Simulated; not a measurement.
# MnSO (model structure): what the settings do to the optical spectrum, part 2 of 2

Aim: to see which settings the spectrum of MnSO (model structure) depends on, and what each costs. The cell was made here by substitution or stacking, whether or not such a phase is known.

DFT, PBE, plane-wave PAW, default files, scalar-relativistic, independent-particle optical response without local fields.

So far. Step 4 (PBE on a coarse mesh, 8×8×1): The static polarisability goes from 7.49 to 8.87 Å and the least direct gap goes from 0.741 to 0.743 eV, in 23 % of the base run's time. The lines are 0.15 eV wide here and 0.05 eV there, which moves peaks by itself. Step 5 (Hybrid HSE06): Against “PBE on a coarse mesh, 8×8×1”: The static polarisability goes from 8.87 to 3.75 Å and the least direct gap goes from 0.743 to 2.22 eV, at 114 times that run's time.

In doubt: masses and optical values from hybrid runs of this build are listed as unsure, which bears on optical spectra.

### Step 6. Biaxial strain, x -2.0 %, y -2.0 %

How does the response follow a deformation of the cell?

This step: DFT, PBE, plane-wave PAW, default files, scalar-relativistic, independent-particle optical response without local fields.

input.yaml

```yaml
crystal:
  lattice:
    - [3.0207763448, 0.0, 0.0]
    - [1.5103881724, 2.6160690538, 0.0]
    - [0.0, 0.0, 28.0851534859]
  atoms:
    - { symbol: Mn, position: [0.6666666667, 0.6666666667, 0.3113270334], spin: 4.0 }
    - { symbol: S, position: [0.0, 0.0, 0.3632468899] }
    - { symbol: O, position: [0.3333333333, 0.3333333333, 0.2812811376] }
  periodic: [true, true, false]
magnetization:
  spin_polarized: true
kpoints:
  mp_grid: { grid: [10, 10, 1] }
scf:
  occupations: { method: gaussian, width: 0.02 }
hamiltonian:
  xc: pbe
  pseudopotentials: { kind: paw }
output:
  optics:
    e_range: [0, 10]
    de: 0.05
    sigma: 0.05
    nscf_kmesh: { grid: [18, 18, 1] }
    bands: { spectra_wanted_up_to: 10 }
```

Launch:

```
$ dft run input.yaml --threads 4 --pin off --max-ram 8192MiB --backend cpu --events-out ev --progress --plain --runs-dir out
```

Numbers of over 12 decimals in the logs are rounded to 6 here.

The log of the run:

```text
[...]
Crystal: 3 atoms, lattice volume = 221.945 Å³
Basis set: ecut = 420 eV, 4257 PW (Γ)
Bands: 20, of which v1, the nominal top of the filled ones, is band 14 counted from 1 (13 counted from 0)
[...]
k-points: 14 of 100 (time reversal used)
[...]
SCF 1 converged in 20 iterations: F = -5368.841089 eV  dr2 = 4.56e-12
[...]
SCF converged after 20 iterations
Magnetization: 3.0000 μB (15.0000 up, 12.0000 down)
[...]
Free energy (F): -5368.841089 eV
[...]
Fermi energy:    -5.897298 eV
[...]
(head of the table of spectra)
# eps_inf(xx yy zz) = 4.600770 4.600770 2.264549
# eps_inf_bands = all
# eps_inf_summed_bands(xx yy zz) = 4.554626 4.554626 2.212832
# eps_inf_completed(xx yy zz) = 4.600770 4.600770 2.264549
# k_sum = mesh_cells
# eps2_relative_error = 0.0007
# eps_inf_relative_error = 0.0041
# f_sum_n_eff(xx yy zz) = 11.696006 11.696006 10.958685 of n_electrons = 27.000000
# f_sum_n_eff_momentum_only(xx yy zz) = 10.870419 10.870419 10.479827
# n_bands = 33
# n_bands_set_by = photon_energy
# valid_up_to_ev = 14.043010
# evaluated_top_ev = 97.300000
# all_electron_strengths = true
# band_completion = completed
# lanczos_steps = 10
# wanted_up_to_ev = 10.000000
# change_inside_cells = 0.0010 (estimated)
```

Run time: 24 s. Hardware: 4 threads of Intel Xeon 6975P-C (Granite Rapids), shared host; peak memory 1.2 GiB.

Numbers from this step:

- absolute magnetization: 3.111 μB
- site moments: 2.432, -0.03386, 0.1919 μB
- static polarisability along x: 8.048 Å
- onset (0.5 % absorbance, or the direct gap if higher): 0.6476 eV
- strongest absorbance peak: 4.204 eV
- peak absorbance: 15.91 %
- least direct gap on the mesh: 0.6476 eV
- bands summed: 33
- spectra valid up to: 14.04 eV
- program's estimate of the k-sum error in Im epsilon: 0.07 %
- electrons in the f-sum: 11.70

The atoms keep their fractional positions in the strained cell; they aren't relaxed.

The absorbance of the free sheet has structure finer than the step of the table below, so its rows give means over 0.25 eV, whole bins alone (the curve runs from 0 to 10 eV). Peaks (eV: height): base run 1.500: 9.24, 2.750: 11.7, 3.350: 13.2, 3.650: 11.0, 3.950: 16.0, 4.700: 11.8, 6.250: 6.84; biaxial strain, x -2.0 %, y -2.0 % 1.550: 9.78, 1.950: 8.38, 2.650: 12.6, 3.550: 13.0, 4.200: 15.9, 4.900: 12.8, 7.200: 7.12.

The runs together. Absorbance of the free sheet against photon energy; means over each step:

```
photon energy (eV)  base run (%)  biaxial strain, x -2.0 %, y -2.0 % (%)
              0.25             0                                       0
              0.50        4.8e-4                                  0.0875
              0.75          1.10                                    1.93
              1.00          2.08                                    2.26
              1.25          4.06                                    3.42
              1.50          8.10                                    8.42
              1.75          6.69                                    6.60
              2.00          6.58                                    7.40
              2.25          6.38                                    6.35
              2.50          9.54                                    9.34
              2.75          10.7                                    10.6
              3.00          6.45                                    7.82
              3.25          10.7                                    6.68
              3.50          10.2                                    11.6
              3.75          9.10                                    9.99
              4.00          13.5                                    9.14
              4.25          11.0                                    13.7
              4.50          10.2                                    11.5
              4.75          10.7                                    10.4
              5.00          8.75                                    10.9
              5.25          6.39                                    8.40
              5.50          4.97                                    6.65
              5.75          5.18                                    5.01
              6.00          5.79                                    4.54
              6.25          6.44                                    5.85
              6.50          5.88                                    6.11
              6.75          5.29                                    6.18
              7.00          5.04                                    4.95
              7.25          3.15                                    6.49
              7.50          3.28                                    3.85
              7.75          2.98                                    3.78
              8.00          2.52                                    3.79
              8.25          1.70                                    2.54
              8.50          2.06                                    3.15
              8.75          3.93                                    4.09
              9.00          4.31                                    3.92
              9.25          6.43                                    4.79
              9.50          9.44                                    9.53
              9.75          8.64                                    8.89
```

The static polarisability goes from 7.49 to 8.05 Å, the least direct gap goes from 0.741 to 0.648 eV, the onset goes from 0.741 to 0.648 eV and the strongest peak goes from 3.95 to 4.20 eV, at about the same cost.

### Step 7. One more variant

In this try the input is made faulty on purpose, to show what that does.

Changes to input.yaml since step 6:

```diff
@@ -2,4 +2,4 @@
   lattice:
-    - [3.0207763448, 0.0, 0.0]
-    - [1.5103881724, 2.6160690538, 0.0]
+    - [3.0824248416, 0.0, 0.0]
+    - [1.5412124208, 2.6694582181, 0.0]
     - [0.0, 0.0, 28.0851534859]
@@ -16,2 +16,3 @@
   occupations: { method: gaussian, width: 0.02 }
+  max_iter: 60
 hamiltonian:
@@ -24,3 +25,4 @@
     sigma: 0.05
-    nscf_kmesh: { grid: [18, 18, 1] }
+    nscf_kmesh: { grid: [1, 1, 1] }
     bands: { spectra_wanted_up_to: 10 }
+    kdotp_interpolation: "off"
```

The log of the run:

```text
[...]
Crystal: 3 atoms, lattice volume = 231.096 Å³
Basis set: ecut = 420 eV, 4461 PW (Γ)
Bands: 20, of which v1, the nominal top of the filled ones, is band 14 counted from 1 (13 counted from 0)
Symmetry: 6 space group operations
[...]
k-points: 14 of 100 (time reversal used)
[...]
Starting moments: Σ|m| = 4 μB on 1 of 3 sites
[...]
SCF iter   1: F=—  HF=-5371.351892 eV  |F-HF|=—  |Δ(HF+E_count)|=         —  Δρ=4.40e-2 (↑4.40e-2 ↓2.50e-2)  dr2=9.74e0  dr2_m=7.49e-1  M=3.000 μB ∫|m|=3.364 μB  β_m=0.30  ethr=3.10e-3  ⟨swp⟩=14.6  Hψ=5012  notcnv=0
[...]
SCF iter   2: F=—  HF=-5369.300013 eV  |F-HF|=—  |Δ(HF+E_count)|=    2.05e0  Δρ=2.56e-2 (↑2.46e-2 ↓2.56e-2)  dr2=1.22e1  dr2_m=2.71e-1  M=3.000 μB ∫|m|=3.177 μB  β_m=0.24  ethr=3.10e-3  ⟨swp⟩=5.2  Hψ=1801  notcnv=0  defer=52
[...]
spin=Collinear: LDOS preconditioning applied to the charge; magnetization (m = ρ↑ − ρ↓) channel mixes plain (no charge-response kernel on spin).
SCF iter   3: F=—  HF=-5369.010051 eV  |F-HF|=—  |Δ(HF+E_count)|=   2.90e-1  Δρ=1.97e-2 (↑1.97e-2 ↓9.24e-3)  dr2=8.63e-1  dr2_m=3.22e-1  M=3.000 μB ∫|m|=3.260 μB  β_m=0.31  ethr=3.10e-3  ⟨swp⟩=4.2  Hψ=1625  notcnv=0  defer=55
[...]
SCF iter  20: F=-5368.878778 eV  HF=-5368.878778 eV  |F-HF|=2.18e-11  |Δ(HF+E_count)|=  1.18e-11  Δρ=1.07e-8 (↑1.07e-8 ↓4.13e-9)  dr2=2.69e-13  dr2_m=3.66e-14  M=3.000 μB ∫|m|=3.207 μB  ethr=1.00e-12  ⟨swp⟩=15.1  Hψ=3351  notcnv=0
SCF 1 converged in 20 iterations: F = -5368.878778 eV  dr2 = 2.69e-13
[...]
NSCF: frozen V_eff on 1 k-points
[...]
WARN: output.optics: on 12 of the rows wanted, those up to 10.000 eV, the energy-loss function is not bounded in the bands left out, and is left empty along some axis. In full: what the bands over the 27 summed would add to eps1, eps2 and the energy-loss function is held between a lower and an upper bound (32 Lanczos steps). eps1, eps2 and their loss function (loss_summed_bands) are given on every row as the summed b [...]
SCF converged after 20 iterations
Magnetization: 3.0000 μB (15.0000 up, 12.0000 down)
Absolute magnetization: 3.2071 μB (∫|ρ↑−ρ↓|, with the PAW one-centre terms)
[...]
Per-site moments (μB) at R_I (Å): [(2.513274, 0.812446), (-0.068402, 0.949054), (0.170959, 0.812446)]
Free energy (F): -5368.878778 eV
[...]
Internal energy: -5368.878778 eV  (E = F + TS)
E sigma→0 (E₀):  -5368.878778 eV
Fermi energy:    -6.046586 eV
[...]
--- Band table (eV; the first three rows and the last of 28) ---
  k-point 0 ↑: bands = [... 10 lower, -8.6437, -8.6437, -6.8791, -6.3947, -6.3947, -3.6057, -3.6057, -1.3589 (-1.3594°), ... 2 higher]
  k-point 1 ↑: bands = [... 10 lower, -8.7541, -8.5519, -7.1892, -6.4014, -6.3990, -4.1359, -3.7288, -1.1066 (-1.1072°), ... 2 higher]
  k-point 2 ↑: bands = [... 10 lower, -8.9701, -8.3850, -7.5588, -6.5379, -6.4660, -5.0236, -3.9529, -0.4358 (-0.4366°), ... 2 higher]
  k-point 13 ↓: bands = [... 10 lower, -8.8800, -8.5164, -5.0996, -4.8656, -4.4928, -4.1475, -2.7350, 1.8001, ... 2 higher]
  ° read free of the cell's end (the report's vacuum.weakly_bound_levels)
```

The job ended after 6.9 s (4 threads; peak memory 0.6 GiB; 24 s of CPU time).

The run finished. A setting was moved off its sound value on purpose, so it serves as a test and not as the result.

The fault put into the input: one k-point with the interpolation off (output.optics.kdotp_interpolation = "off" and output.optics.nscf_kmesh.grid = [1, 1, 1]).

The cure is to go back to the base run's input.

The static polarisability goes from 7.49 to 151 Å and the least direct gap stays at 0.741 eV, in 29 % of the base run's time.

The absorbance of the free sheet has structure finer than the step of the table below, so its rows give means over 0.25 eV, whole bins alone (the curve runs from 0 to 10 eV). Peaks (eV: height): sound run 1.500: 9.24, 2.750: 11.7, 3.350: 13.2, 3.650: 11.0, 3.950: 16.0, 4.700: 11.8, 6.250: 6.84; this run 1.700: 36.1, 2.800: 43.9, 3.650: 35.8, 5.900: 37.0, 9.000: 39.1, 9.600: 47.4, 9.950: 42.7.

The runs together. The absorbance of the free sheet by photon energy; means over each step:

```
photon energy (eV)  sound run (%)  this run (%)
              0.25              0             0
              0.50         4.8e-4         0.395
              0.75           1.10          16.5
              1.00           2.08         0.140
              1.25           4.06             0
              1.50           8.10          1.03
              1.75           6.69          13.8
              2.00           6.58        4.7e-4
              2.25           6.38             0
              2.50           9.54          1.07
              2.75           10.7          21.0
              3.00           6.45         0.987
              3.25           10.7          1.44
              3.50           10.2          4.66
              3.75           9.10          10.0
              4.00           13.5             0
              4.25           11.0             0
              4.50           10.2             0
              4.75           10.7        0.0172
              5.00           8.75          14.6
              5.25           6.39          1.59
              5.50           4.97          5.68
              5.75           5.18          5.81
              6.00           5.79          12.7
              6.25           6.44          1.57
              6.50           5.88          1.28
              6.75           5.29             0
              7.00           5.04          2.38
              7.25           3.15          1.76
              7.50           3.28         0.111
              7.75           2.98          1.87
              8.00           2.52          1.25
              8.25           1.70         0.603
              8.50           2.06         0.154
              8.75           3.93         0.331
              9.00           4.31          20.4
              9.25           6.43          5.74
              9.50           9.44          21.8
              9.75           8.64          7.96
```

### Step 8. Uniaxial strain, x -2.0 %

Changes to input.yaml since step 7:

```diff
@@ -2,4 +2,4 @@
   lattice:
-    - [3.0824248416, 0.0, 0.0]
-    - [1.5412124208, 2.6694582181, 0.0]
+    - [3.0207763448, 0.0, 0.0]
+    - [1.5103881724, 2.6694582181, 0.0]
     - [0.0, 0.0, 28.0851534859]
@@ -16,3 +16,2 @@
   occupations: { method: gaussian, width: 0.02 }
-  max_iter: 60
 hamiltonian:
@@ -25,4 +24,3 @@
     sigma: 0.05
-    nscf_kmesh: { grid: [1, 1, 1] }
+    nscf_kmesh: { grid: [18, 18, 1] }
     bands: { spectra_wanted_up_to: 10 }
-    kdotp_interpolation: "off"
```

The log of the run:

```text
[...]
Crystal: 3 atoms, lattice volume = 226.474 Å³
Basis set: ecut = 420 eV, 4385 PW (Γ)
Bands: 20, of which v1, the nominal top of the filled ones, is band 14 counted from 1 (13 counted from 0)
[...]
k-points: 31 of 100 (time reversal used)
[...]
SCF 1 converged in 19 iterations: F = -5368.864648 eV  dr2 = 6.92e-12
[...]
SCF converged after 19 iterations
Magnetization: 3.0000 μB (15.0000 up, 12.0000 down)
[...]
Free energy (F): -5368.864648 eV
[...]
Fermi energy:    -5.944090 eV
[...]
(head of the table of spectra)
# eps_inf(xx yy zz) = 4.568445 4.441682 2.261414
# eps_inf_bands = all
# eps_inf_summed_bands(xx yy zz) = 4.522668 4.396231 2.210077
# eps_inf_completed(xx yy zz) = 4.568445 4.441682 2.261414
# k_sum = mesh_cells
# eps2_relative_error = 0.0016
# eps_inf_relative_error = 0.0041
# f_sum_n_eff(xx yy zz) = 11.669500 11.683341 10.921918 of n_electrons = 27.000000
# f_sum_n_eff_momentum_only(xx yy zz) = 10.851607 10.890214 10.462175
# n_bands = 33
# n_bands_set_by = photon_energy
# valid_up_to_ev = 14.010974
# evaluated_top_ev = 97.300000
# all_electron_strengths = true
# band_completion = completed
# lanczos_steps = 10
# wanted_up_to_ev = 10.000000
# change_inside_cells = 0.0010 (estimated)
```

Wall time 52 s (4 threads); peak memory 2.3 GiB.

This step gave:

* magnetization: 3.000 μB
* absolute magnetization: 3.158 μB
* site moments: 2.467, -0.05089, 0.1813 μB
* static polarisability along x: 7.975 Å
* onset (0.5 % absorbance, or the direct gap if higher): 0.5693 eV
* strongest absorbance peak: 4.086 eV
* peak absorbance: 14.96 %
* least direct gap on the mesh: 0.5693 eV
* spectra valid up to: 14.01 eV
* program's estimate of the k-sum error in Im epsilon: 0.16 %
* electrons in the f-sum: 11.67

The atoms keep their fractional positions in the strained cell; they aren't relaxed.

The static polarisability goes from 7.49 to 7.98 Å, the least direct gap goes from 0.741 to 0.569 eV, the onset goes from 0.741 to 0.569 eV and the strongest peak goes from 3.95 to 4.09 eV, at 2.2 times the base run's time.

### Step 9. Runs side by side

Missteps, static runs and runs along another axis are left out of this table.

Times are for 4 threads of Intel Xeon 6975P-C (Granite Rapids), shared host. Results by setting:

```
no.                                            run  least direct gap on the mesh (eV)  static polarisability along x (Å)    time  memory (GiB)
  1                                       spectrum                             0.7407                              7.491    24 s           1.2
  2  PBE on a coarse mesh, 8×8×1 (k not converged)                             0.7430                              8.867   5.5 s          0.59
  3                 hybrid HSE06 (k not converged)                              2.217                              3.751  10 min           2.6
  4             biaxial strain, x -2.0 %, y -2.0 %                             0.6476                              8.048    24 s           1.2
  5                      uniaxial strain, x -2.0 %                             0.5693                              7.975    52 s           2.3
```

### Step 10. Summary of results

```json
{"static polarisability along x": "7.49 Å", "onset (0.5 % absorbance, or the direct gap if higher)": "0.741 eV", "strongest absorbance peak": "3.95 eV", "peak absorbance": "16.0 %"}
```

The static polarisability, missteps apart, moves most in “hybrid HSE06, against PBE on a coarse mesh, 8×8×1” (-58 %), “PBE on a coarse mesh, 8×8×1” (+18 %) and “biaxial strain, x -2.0 %, y -2.0 %” (+7 %). In the base run the highest peak of the absorbance is 16.0 % of normally incident light, at 3.95 eV (E ∥ x, up to 10 eV). Across the runs of step 9 the least direct gap on the mesh runs from 0.569 eV (uniaxial strain, x -2.0 %) to 2.22 eV (hybrid HSE06 (k not converged)), while the wall time spans a factor of 114. Excitons and phonon-assisted transitions are missing, and so are local fields; PBE gaps are as a rule too small, which pulls the onset down and the polarisability up. In the base run ε includes the program's bounded estimate of what the bands above those summed add. The magnetic state comes from one start and need not be the lowest. In the base run the cell is 28.1 Å high, and the in-plane polarisability is (ε − 1) times that height over 4π; a run in another cell uses its own height.

[Logs are printed without paths, hosts, clocks, repeated set-up lines and the standing remarks that a program may print on its own settings, such as how far it seeks lower states.]

[Hosts, paths, dates, database ids (printed as entryN), source tags and the programs' standing remarks are cut or masked in the printed files.]
